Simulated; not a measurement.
## The substitutional impurity Ba_Al in AlN (P6_3mc) at charge −1

Aim: the structure, spin and electronic states of Ba_Al in AlN (P6_3mc) with charge −1. The model is a cell of 72 host atoms with 1 Al taken out and 1 Ba put in.

Program: an electronic-structure code. Level of theory: plane-wave PAW DFT, r2SCAN; relaxation and single points of a defect supercell at fixed charge in a uniform background. Results are calculated unless marked as measured.

**1. Set-up**

The cell holds 72 atoms: 35 Al, 36 N and 1 Ba. Its edges and angles: a = 9.320 Å, b = 9.320 Å, c = 9.956 Å, α = 90.0°, β = 90.0°, γ = 120.0°. It derives from AlN (space group P6_3mc). Nearest the centre at fractional (0.444, 0.556, 0.500): Ba34 at 0.00 Å, N11 at 1.89 Å, N43 at 1.89 Å, N35 at 1.89 Å, N40 at 1.90 Å, Al9 at 3.07 Å, Al13 at 3.07 Å, Al41 at 3.07 Å. The cell carries charge −1.

As a file:

```xyz
72
Lattice="9.3196 0.0000 0.0000 -4.6598 8.0710 0.0000 0.0000 0.0000 9.9565" Properties=species:S:1:pos:R:3 pbc="T T T"
Al    1.5533    0.8968    2.4852
Al    0.0000    1.7936    4.9743
N     1.5533    0.8968    4.3848
N     0.0000    1.7936    1.8957
Al    1.5533    0.8968    7.4634
Al    0.0000    1.7936    9.9525
N     1.5533    0.8968    9.3631
N     0.0000    1.7936    6.8739
Al    0.0000    3.5871    2.4852
Al   -1.5533    4.4839    4.9743
N     0.0000    3.5871    4.3848
N    -1.5533    4.4839    1.8957
Al    0.0000    3.5871    7.4634
Al   -1.5533    4.4839    9.9525
N     0.0000    3.5871    9.3631
N    -1.5533    4.4839    6.8739
Al   -1.5533    6.2774    2.4852
Al   -3.1065    7.1742    4.9743
N    -1.5533    6.2774    4.3848
N    -3.1065    7.1742    1.8957
Al   -1.5533    6.2774    7.4634
Al   -3.1065    7.1742    9.9525
N    -1.5533    6.2774    9.3631
N    -3.1065    7.1742    6.8739
Al    4.6598    0.8968    2.4852
Al    3.1065    1.7936    4.9743
N     4.6598    0.8968    4.3848
N     3.1065    1.7936    1.8957
Al    4.6598    0.8968    7.4634
Al    3.1065    1.7936    9.9525
N     4.6598    0.8968    9.3631
N     3.1065    1.7936    6.8739
Al    3.1065    3.5871    2.4852
Ba    1.5533    4.4839    4.9743
N     3.1065    3.5871    4.3848
N     1.5533    4.4839    1.8957
Al    3.1065    3.5871    7.4634
Al    1.5533    4.4839    9.9525
N     3.1065    3.5871    9.3631
N     1.5533    4.4839    6.8739
Al    1.5533    6.2774    2.4852
Al    0.0000    7.1742    4.9743
N     1.5533    6.2774    4.3848
N     0.0000    7.1742    1.8957
Al    1.5533    6.2774    7.4634
Al    0.0000    7.1742    9.9525
N     1.5533    6.2774    9.3631
N     0.0000    7.1742    6.8739
Al    7.7663    0.8968    2.4852
Al    6.2130    1.7936    4.9743
N     7.7663    0.8968    4.3848
N     6.2130    1.7936    1.8957
Al    7.7663    0.8968    7.4634
Al    6.2130    1.7936    9.9525
N     7.7663    0.8968    9.3631
N     6.2130    1.7936    6.8739
Al    6.2130    3.5871    2.4852
Al    4.6598    4.4839    4.9743
N     6.2130    3.5871    4.3848
N     4.6598    4.4839    1.8957
Al    6.2130    3.5871    7.4634
Al    4.6598    4.4839    9.9525
N     6.2130    3.5871    9.3631
N     4.6598    4.4839    6.8739
Al    4.6598    6.2774    2.4852
Al    3.1065    7.1742    4.9743
N     4.6598    6.2774    4.3848
N     3.1065    7.1742    1.8957
Al    4.6598    6.2774    7.4634
Al    3.1065    7.1742    9.9525
N     4.6598    6.2774    9.3631
N     3.1065    7.1742    6.8739
```

Screening for the image-charge correction: ε∞ = (4.49, 4.49, 4.72), ε0 = (8.15, 8.15, 9.65), computed on the host (DFPT, PBEsol, on the r2SCAN cell), and a cell off the functional's own equilibrium shifts the ionic part.

The cell's shortest repeat is 9.3 Å.

**2. Relaxation, r2SCAN**

Each atom starts 0.05 Å or so off its site in a random direction: a symmetric start keeps its symmetry, and would miss off-centre moves and Jahn–Teller distortions. Forces are taken at one point at (¼, ¼, ¼). The cell holds 1 electron more than the neutral one, with a uniform background that keeps it neutral on the whole.

qm1.relax/input.yaml

```yaml
crystal:
  lattice:
    - [9.31956554, 9.0e-08, 0.0]
    - [-4.65978284, 8.07098046, 0.0]
    - [0.0, 0.0, 9.95647772]
  atoms:
    - { symbol: Al, position: [0.22222222, 0.11111111, 0.24960167] }
    - { symbol: Al, position: [0.11111111, 0.22222222, 0.49960167] }
    - { symbol: "N", position: [0.22222222, 0.11111111, 0.44039833] }
    - { symbol: "N", position: [0.11111111, 0.22222222, 0.19039833] }
    - { symbol: Al, position: [0.22222222, 0.11111111, 0.74960167] }
    - { symbol: Al, position: [0.11111111, 0.22222222, 0.99960167] }
    - { symbol: "N", position: [0.22222222, 0.11111111, 0.94039833] }
    - { symbol: "N", position: [0.11111111, 0.22222222, 0.69039833] }
    - { symbol: Al, position: [0.22222222, 0.44444444, 0.24960167] }
    - { symbol: Al, position: [0.11111111, 0.55555556, 0.49960167] }
    - { symbol: "N", position: [0.22222222, 0.44444444, 0.44039833] }
    - { symbol: "N", position: [0.11111111, 0.55555556, 0.19039833] }
    - { symbol: Al, position: [0.22222222, 0.44444444, 0.74960167] }
    - { symbol: Al, position: [0.11111111, 0.55555556, 0.99960167] }
    - { symbol: "N", position: [0.22222222, 0.44444444, 0.94039833] }
    - { symbol: "N", position: [0.11111111, 0.55555556, 0.69039833] }
    - { symbol: Al, position: [0.22222222, 0.77777778, 0.24960167] }
    - { symbol: Al, position: [0.11111111, 0.88888889, 0.49960167] }
    - { symbol: "N", position: [0.22222222, 0.77777778, 0.44039833] }
    - { symbol: "N", position: [0.11111111, 0.88888889, 0.19039833] }
    - { symbol: Al, position: [0.22222222, 0.77777778, 0.74960167] }
    - { symbol: Al, position: [0.11111111, 0.88888889, 0.99960167] }
    - { symbol: "N", position: [0.22222222, 0.77777778, 0.94039833] }
    - { symbol: "N", position: [0.11111111, 0.88888889, 0.69039833] }
    - { symbol: Al, position: [0.55555556, 0.11111111, 0.24960167] }
    - { symbol: Al, position: [0.44444444, 0.22222222, 0.49960167] }
    - { symbol: "N", position: [0.55555556, 0.11111111, 0.44039833] }
    - { symbol: "N", position: [0.44444444, 0.22222222, 0.19039833] }
    - { symbol: Al, position: [0.55555556, 0.11111111, 0.74960167] }
    - { symbol: Al, position: [0.44444444, 0.22222222, 0.99960167] }
    - { symbol: "N", position: [0.55555556, 0.11111111, 0.94039833] }
    - { symbol: "N", position: [0.44444444, 0.22222222, 0.69039833] }
    - { symbol: Al, position: [0.55555556, 0.44444444, 0.24960167] }
    - { symbol: Ba, position: [0.44444444, 0.55555556, 0.49960167] }
    - { symbol: "N", position: [0.55555556, 0.44444444, 0.44039833] }
    - { symbol: "N", position: [0.44444444, 0.55555556, 0.19039833] }
    - { symbol: Al, position: [0.55555556, 0.44444444, 0.74960167] }
    - { symbol: Al, position: [0.44444444, 0.55555556, 0.99960167] }
    - { symbol: "N", position: [0.55555556, 0.44444444, 0.94039833] }
    - { symbol: "N", position: [0.44444444, 0.55555556, 0.69039833] }
    - { symbol: Al, position: [0.55555556, 0.77777778, 0.24960167] }
    - { symbol: Al, position: [0.44444444, 0.88888889, 0.49960167] }
    - { symbol: "N", position: [0.55555556, 0.77777778, 0.44039833] }
    - { symbol: "N", position: [0.44444444, 0.88888889, 0.19039833] }
    - { symbol: Al, position: [0.55555556, 0.77777778, 0.74960167] }
    - { symbol: Al, position: [0.44444444, 0.88888889, 0.99960167] }
    - { symbol: "N", position: [0.55555556, 0.77777778, 0.94039833] }
    - { symbol: "N", position: [0.44444444, 0.88888889, 0.69039833] }
    - { symbol: Al, position: [0.88888889, 0.11111111, 0.24960167] }
    - { symbol: Al, position: [0.77777778, 0.22222222, 0.49960167] }
    - { symbol: "N", position: [0.88888889, 0.11111111, 0.44039833] }
    - { symbol: "N", position: [0.77777778, 0.22222222, 0.19039833] }
    - { symbol: Al, position: [0.88888889, 0.11111111, 0.74960167] }
    - { symbol: Al, position: [0.77777778, 0.22222222, 0.99960167] }
    - { symbol: "N", position: [0.88888889, 0.11111111, 0.94039833] }
    - { symbol: "N", position: [0.77777778, 0.22222222, 0.69039833] }
    - { symbol: Al, position: [0.88888889, 0.44444444, 0.24960167] }
    - { symbol: Al, position: [0.77777778, 0.55555556, 0.49960167] }
    - { symbol: "N", position: [0.88888889, 0.44444444, 0.44039833] }
    - { symbol: "N", position: [0.77777778, 0.55555556, 0.19039833] }
    - { symbol: Al, position: [0.88888889, 0.44444444, 0.74960167] }
    - { symbol: Al, position: [0.77777778, 0.55555556, 0.99960167] }
    - { symbol: "N", position: [0.88888889, 0.44444444, 0.94039833] }
    - { symbol: "N", position: [0.77777778, 0.55555556, 0.69039833] }
    - { symbol: Al, position: [0.88888889, 0.77777778, 0.24960167] }
    - { symbol: Al, position: [0.77777778, 0.88888889, 0.49960167] }
    - { symbol: "N", position: [0.88888889, 0.77777778, 0.44039833] }
    - { symbol: "N", position: [0.77777778, 0.88888889, 0.19039833] }
    - { symbol: Al, position: [0.88888889, 0.77777778, 0.74960167] }
    - { symbol: Al, position: [0.77777778, 0.88888889, 0.99960167] }
    - { symbol: "N", position: [0.88888889, 0.77777778, 0.94039833] }
    - { symbol: "N", position: [0.77777778, 0.88888889, 0.69039833] }
  host:
    repeats: [3, 3, 2]
    atoms:
      - { symbol: Al, position: [0.66666667, 0.33333333, 0.49920333] }
      - { symbol: Al, position: [0.33333333, 0.66666667, 0.99920333] }
      - { symbol: "N", position: [0.66666667, 0.33333333, 0.88079667] }
      - { symbol: "N", position: [0.33333333, 0.66666667, 0.38079667] }
total_charge: -1
basis:
  ecutwfc: 500
  xc_grid: 2
hamiltonian:
  xc: r2scan
  pseudopotentials: { kind: paw, paw: { folder: soft_1 } }
kpoints:
  mp_grid: { grid: [1, 1, 1], shift: [0.25, 0.25, 0.25] }
scf:
  occupations: { method: fixed }
  max_iter: 100
output:
  forces: true
  charged_corrections:
    epsilon: [4.49, 4.49, 4.72]
    static_epsilon: [8.15, 8.15, 9.65]
    defect_position: [0.444444, 0.555556, 0.499602]
relax:
  f_tol: 0.02
  max_steps: 80
  random_displacement: { amplitude: 0.05, seed: 4042 }
checkpoint:
  write: "../qm1.relax.run"
  compress: false
  write_wavefunctions: true
  write_every: 100000
```

On the command line:

```sh
$ dft run input.yaml --threads 4 --pin off --max-ram 7536MiB --backend cpu --events-out ev --progress --plain --runs-dir out
```

Numbers of over 12 decimals in the logs are rounded to 6 here.

What it wrote:

```text
[... repeated set-up lines and file paths are left out, and long positions are rounded to six places ...]
Engine: dft, aarch64-unknown-linux-gnu
Pseudopotentials: kind: paw
Pseudopotential: Al, paw, valence charge 3, recommended cutoff 500 eV (meta_gga), soft_1/Al.paw
Pseudopotential: N, paw, valence charge 5, recommended cutoff 500 eV (meta_gga), soft_1/N.paw
Pseudopotential: Ba, paw, valence charge 10, recommended cutoff 500 eV (meta_gga), soft_1/Ba.paw
Functional definition: r2SCAN
  parameter k0 = 0.174
  parameter k1 = 0.065
  parameter a1 = 4.9479
  exchange = r2scan_x(k0 = k0, k1 = k1, a1 = a1)
  correlation = r2scan_c
Crystal: 72 atoms, lattice volume = 748.907 Å³
Basis set: ecut = 500 eV, 18913 PW (Γ), exchange–correlation on 144×144×150 points (8 copies of the dense FFT grid, shifted against one another)
Bands: 220, of which v1, the nominal top of the filled ones, is band 148 counted from 1 (147 counted from 0)
Symmetry: 1 space group operations
k-points: 1
Non-local potential: Al, projectors of the file, l = 0: 2, l = 1: 2, l = 2: 1
Non-local potential: N, projectors of the file, l = 0: 2, l = 1: 2, l = 2: 1
Non-local potential: Ba, projectors of the file, l = 0: 3, l = 1: 2, l = 2: 2, l = 3: 2
PAW form: soft (Blöchl's): semilocal exchange-correlation on the pseudo side does not see the compensation charge
PAW frozen core: Al, regenerated for the run's functional (the file was generated under x = pbe(κ = 0.804, μ = 0.219515), c = pbe(β = 0.066725))
PAW frozen core: N, regenerated for the run's functional (the file was generated under x = pbe(κ = 0.804, μ = 0.219515), c = pbe(β = 0.066725))
PAW frozen core: Ba, regenerated for the run's functional (the file was generated under x = pbe(κ = 0.804, μ = 0.219515), c = pbe(β = 0.066725))
PAW one-centre angular grid: Al, 302 points (default); XC on 160 Gauss nodes
PAW one-centre angular grid: N, 302 points (default); XC on 160 Gauss nodes
PAW one-centre angular grid: Ba, 302 points (default); XC on 160 Gauss nodes
Initial density: superposition of atomic densities (chi_scale 0.1, normalization cell, long waves kept (reshape's long-wave potential 0.25 eV rms))
Initial wavefunctions: pseudopotential atomic-orbital guess
Functional: x = r2scan, c = r2scan; τ floored in thin density (d = 2e-4 eV/Å³)
SCF iter   1: F=—  HF=-38865.739557 eV  |F-HF|=—  |Δ(HF+E_count)|=         —  Δρ=1.35e-1  dr2=2.02e2  dr2_τ=2.04e1  ethr=3.10e-3  ⟨swp⟩=6.0  Hψ=762  notcnv=0  defer=69
preconditioner: auto → Resta (q_TF=auto, 2.337 Å⁻¹)  ε∞=3.4  [insulator: Δε(μ)=4.946 eV  Ē_g=15.171 eV  n_scr=162 (ndim 8)  ℏωp=23.3 eV  f_vac=0.000  ε∞_Penn≈3.4]
SCF iter   2: F=—  HF=-38815.585126 eV  |F-HF|=—  |Δ(HF+E_count)|=    5.02e1  Δρ=4.78e-2  dr2=1.74e1  dr2_τ=3.63e0  ethr=3.10e-3  ⟨swp⟩=4.0  Hψ=401  notcnv=0  defer=66
SCF iter   3: F=—  HF=-38817.928567 eV  |F-HF|=—  |Δ(HF+E_count)|=    2.34e0  Δρ=2.35e-2  dr2=2.78e0  dr2_τ=1.74e-1  ethr=3.10e-3  ⟨swp⟩=4.0  Hψ=387  notcnv=0  defer=69
SCF iter   4: F=—  HF=-38818.230892 eV  |F-HF|=—  |Δ(HF+E_count)|=   3.02e-1  Δρ=5.81e-3  dr2=2.87e-1  dr2_τ=3.98e-2  ethr=9.39e-4  ⟨swp⟩=3.0  Hψ=383  notcnv=0  defer=67
SCF iter   5: F=—  HF=-38818.205298 eV  |F-HF|=—  |Δ(HF+E_count)|=   2.56e-2  Δρ=1.82e-3  dr2=2.66e-2  dr2_τ=5.14e-3  ethr=9.70e-5  ⟨swp⟩=4.0  Hψ=309  notcnv=0  defer=70
SCF iter   6: F=—  HF=-38818.203329 eV  |F-HF|=—  |Δ(HF+E_count)|=   1.97e-3  Δρ=4.77e-4  dr2=1.19e-3  dr2_τ=1.45e-4  ethr=8.99e-6  ⟨swp⟩=2.0  Hψ=377  notcnv=0  defer=70
SCF iter   7: F=—  HF=-38818.203439 eV  |F-HF|=—  |Δ(HF+E_count)|=   1.10e-4  Δρ=1.39e-4  dr2=1.42e-4  dr2_τ=1.60e-5  ethr=4.01e-7  ⟨swp⟩=2.0  Hψ=301  notcnv=0  defer=70
SCF iter   8: F=—  HF=-38818.203450 eV  |F-HF|=—  |Δ(HF+E_count)|=   1.08e-5  Δρ=4.32e-5  dr2=1.34e-5  dr2_τ=2.08e-6  ethr=4.80e-8  ⟨swp⟩=2.0  Hψ=302  notcnv=0  defer=70
SCF iter   9: F=-38818.203449 eV  HF=-38818.203449 eV  |F-HF|=1.83e-8  |Δ(HF+E_count)|=   2.44e-7  Δρ=8.08e-6  dr2=3.50e-7  dr2_τ=6.23e-8  ethr=3.38e-9  ⟨swp⟩=4.0  Hψ=524  notcnv=0
SCF 1 converged in 9 iterations: F = -38818.203449 eV  dr2 = 3.50e-7
  greatest PAW one-centre occupation: 0.962 electrons in one spin orbital (limit 2), on the Ba atom at site 33 (counted from 0), in its partial waves of l = 0
relax step   1: F+E_penalty+E_count = -38818.20344936 eV  Δ(F+E_penalty+E_count) = +0.000e0 eV  max|allowed force component| = 1.542e1 eV/Å  Δτ_max = 0.0000 Å  (9 SCF iters, dr2 threshold 1.00e-5 eV, accepted)
[...]
relax step   2: F+E_penalty+E_count = -38827.96127371 eV  Δ(F+E_penalty+E_count) = -9.758e0 eV  max|allowed force component| = 8.270e0 eV/Å  Δτ_max = 0.1947 Å  (6 SCF iters, dr2 threshold 1.00e-4 eV, accepted)
relax step   3: F+E_penalty+E_count = -38832.61104136 eV  Δ(F+E_penalty+E_count) = -4.650e0 eV  max|allowed force component| = 2.901e0 eV/Å  Δτ_max = 0.1949 Å  (6 SCF iters, dr2 threshold 1.00e-4 eV, accepted)
relax step   4: F+E_penalty+E_count = -38833.82842552 eV  Δ(F+E_penalty+E_count) = -1.217e0 eV  max|allowed force component| = 6.789e-1 eV/Å  Δτ_max = 0.1956 Å  (6 SCF iters, dr2 threshold 1.00e-4 eV, accepted)
relax step   5: F+E_penalty+E_count = -38833.96957217 eV  Δ(F+E_penalty+E_count) = -1.411e-1 eV  max|allowed force component| = 5.710e-1 eV/Å  Δτ_max = 0.2000 Å  (6 SCF iters, dr2 threshold 2.88e-5 eV, accepted)
relax step   6: F+E_penalty+E_count = -38833.99838045 eV  Δ(F+E_penalty+E_count) = -2.881e-2 eV  max|allowed force component| = 3.520e-1 eV/Å  Δτ_max = 0.0355 Å  (5 SCF iters, dr2 threshold 2.04e-5 eV, accepted)
relax step   7: F+E_penalty+E_count = -38834.00265427 eV  Δ(F+E_penalty+E_count) = -4.274e-3 eV  max|allowed force component| = 1.604e-1 eV/Å  Δτ_max = 0.0265 Å  (4 SCF iters, dr2 threshold 4.71e-5 eV, accepted)
relax step   8: F+E_penalty+E_count = -38834.00404000 eV  Δ(F+E_penalty+E_count) = -1.386e-3 eV  max|allowed force component| = 1.548e-2 eV/Å  Δτ_max = 0.0100 Å  (4 SCF iters, dr2 threshold 5.34e-6 eV, accepted)
[...]
relax step   9: F+E_penalty+E_count = -38834.00404019 eV  Δ(F+E_penalty+E_count) = -1.914e-7 eV  max|allowed force component| = 1.541e-2 eV/Å  Δτ_max = 0.0000 Å  (3 SCF iters, accepted)
NSCF: frozen V_eff on 1 k-points
the band table was solved once a step of the walk had ended and its energy, with any forces and stress, was formed, with the checks that follow a solve (1209 applications of the Hamiltonian). They found nothing against the state; [...]
iter 1 solved again at ethr=2.42e-11 eV; its pass at ethr=3.10e-3 eV (dr2=7.18e-8 eV) is discarded
SCF iter   1: F=—  HF=-38834.004040 eV  |F-HF|=—  |Δ(HF+E_count)|=         —  Δρ=3.20e-6  dr2=7.17e-8  dr2_τ=1.42e-8  ethr=2.42e-11  ⟨swp⟩=1.0  Hψ=610  notcnv=0
SCF iter   2: F=-38834.004040 eV  HF=-38834.004040 eV  |F-HF|=2.34e-9  |Δ(HF+E_count)|=   9.07e-9  Δρ=9.52e-7  dr2=7.37e-9  dr2_τ=1.98e-9  ethr=2.42e-11  ⟨swp⟩=4.0  Hψ=521  notcnv=0
SCF 10 converged in 2 iterations: F = -38834.004040 eV  dr2 = 7.37e-9
NSCF: frozen V_eff on 1 k-points
the band table was solved once a step of the walk had ended and its energy, with any forces and stress, was formed, with the checks that follow a solve (788 applications of the Hamiltonian). They found nothing against the state; [...]
SCF converged after 2 iterations
Free energy (F): -38834.004040 eV
Harris-Foulkes:  -38834.004040 eV  (|F-HF|=2.34e-9)
Internal energy: -38834.004040 eV  (E = F + TS)
E sigma→0 (E₀):  -38834.004040 eV
Fermi energy:    8.451004 eV
--- Per-component energies (eV) ---
  E_band       = 484.310205
  E_kinetic    = 5866.665474
  E_local      = -7723.228615  (includes V_loc(G=0)·N_el)
  E_nonlocal   = 1664.242236
  E_hartree    = 2878.054876
  E_xc         = -3636.179974
  E_vxc        = -4380.704883  (∫ρ·V_xc dr)
  E_paw        = -26535.626595  (= ΣΔE_a)
  E_vpaw       = -931.884479  (= ΣTr[D̂ρ^β])
  E_aug_tail   = 0.000329  (compensation charges beyond the density's cutoff)
  E_vtau       = 233.110311  (kinetic-family band-sum trace: ∫τ·v_τ [+ j·A + Jᵃ·Aᵃ] dr)
  E_ewald      = -11344.834075
  E_core_change = -3.097697  (= ΣΔE_core)
  E_smearing   = -0.000000  (= −TS)
  E_closure    = 0.000000  (closes the sum)
  E_deformation_potential = -17.846376  (in the stress; not in F)
  Σ components = -38834.004040   (vs F -38834.004040, Δ=0.00e0)
--- Forces (eV/Å), atoms counted from 1 ---
  atom   1  Al     0.00057516     0.00335866    -0.00078955
  atom   2  Al     0.00126027     0.00345706    -0.00369971
  [... 6 atoms left out ...]
  atom   9  Al     0.00875620     0.00634130    -0.00025684
  [... 1 atom left out ...]
  atom  11  N     -0.01253515    -0.00609202    -0.00329789
  [... 1 atom left out ...]
  atom  13  Al    -0.00383240    -0.00257724     0.00325187
  [... 20 atoms left out ...]
  atom  34  Ba     0.00727616     0.00382864    -0.00788953
  atom  35  N      0.00770663    -0.00596878    -0.00375767
  [... 1 atom left out ...]
  atom  37  Al     0.00385901    -0.00235687     0.00278801
  [... 2 atoms left out ...]
  atom  40  N     -0.00147920    -0.00003526    -0.00842797
  atom  41  Al     0.00085917    -0.00985517     0.00135755
  [... 1 atom left out ...]
  atom  43  N     -0.00291922     0.00758890    -0.00088799
  [... 1 atom left out ...]
  atom  45  Al     0.00099284     0.00478640     0.00490921
  [... 27 atoms left out ...]
  max |Σ_I F_I| component: 2.72e-2 eV/Å
--- Charged-cell corrections in eV (Makov–Payne, q = -1.000 e, ε = [8.150, 8.150, 9.650]) ---
  F (periodic)     = -38834.004040  (uncorrected; the corrections below are reported, never added to it)
  E_corr1          = +0.262777  (monopole, q²α_M/2ε̄L, of the cell on which ε is isotropic)
  F Makov-Payne    = -38833.741263  (F + E_corr1; no measured alignment; for a localised charge, not one spread in a band: unchecked)
  no potential alignment in this run, which stands beside a crystal: run the host's input off dft write-host-input, and read the two finished runs by dft place-levels (neither reads a slab, a wire or a sheet, whose cell leaves a vacuum)
--- Band table (eV) ---
  k-point 0: bands = ["-17.4846", "-8.4828", "-8.1950", "-8.1708", [... 212 left out ...] "18.2348", "18.3156", "18.4052", "18.4908"]
--- Relaxed structure (9 steps of the walk, 9 accepted, 0 SCFs on fresh bases) ---
  F+E_penalty+E_count = -38834.00404019 eV   max|allowed force component| = 1.541e-2 eV/Å
  atoms:
    - { symbol: Al, position: [0.221963, 0.111189, 0.249496] }
    - { symbol: Al, position: [0.105644, 0.221506, 0.495682] }
    [... 6 atoms left out ...]
    - { symbol: Al, position: [0.217328, 0.442783, 0.239226] }
    [... 1 atom left out ...]
    - { symbol: N, position: [0.178284, 0.423689, 0.419845] }
    [... 1 atom left out ...]
    - { symbol: Al, position: [0.214671, 0.441421, 0.766708] }
    [... 20 atoms left out ...]
    - { symbol: Ba, position: [0.445444, 0.554941, 0.517730] }
    - { symbol: N, position: [0.577851, 0.422506, 0.419558] }
    [... 1 atom left out ...]
    - { symbol: Al, position: [0.559149, 0.441266, 0.766847] }
    [... 2 atoms left out ...]
    - { symbol: N, position: [0.444442, 0.555984, 0.764983] }
    - { symbol: Al, position: [0.557616, 0.783070, 0.239221] }
    [... 1 atom left out ...]
    - { symbol: N, position: [0.576797, 0.822216, 0.419829] }
    [... 1 atom left out ...]
    - { symbol: Al, position: [0.558981, 0.785747, 0.766687] }
    [... 27 atoms left out ...]
```

Wall time 1.9 min (4 threads of Arm Neoverse V1, shared host); peak memory 1.7 GiB; 7.1 min of CPU time.

(Part 1 of 2 ends here.)

[Logs are printed without paths, hosts, clocks, repeated set-up lines and the standing remarks that a program may print on its own settings, such as how far it seeks lower states.]

[Hosts, paths, dates, database ids (printed as entryN), source tags and the programs' standing remarks are cut or masked in the printed files.]

[A defect's name tells the site on which it was built; relaxed atoms can leave that site.]

[For some hosts the program warned that the k-mesh of the response run may be too coarse for force constants and the static dielectric constant; such warnings are not shown here.]
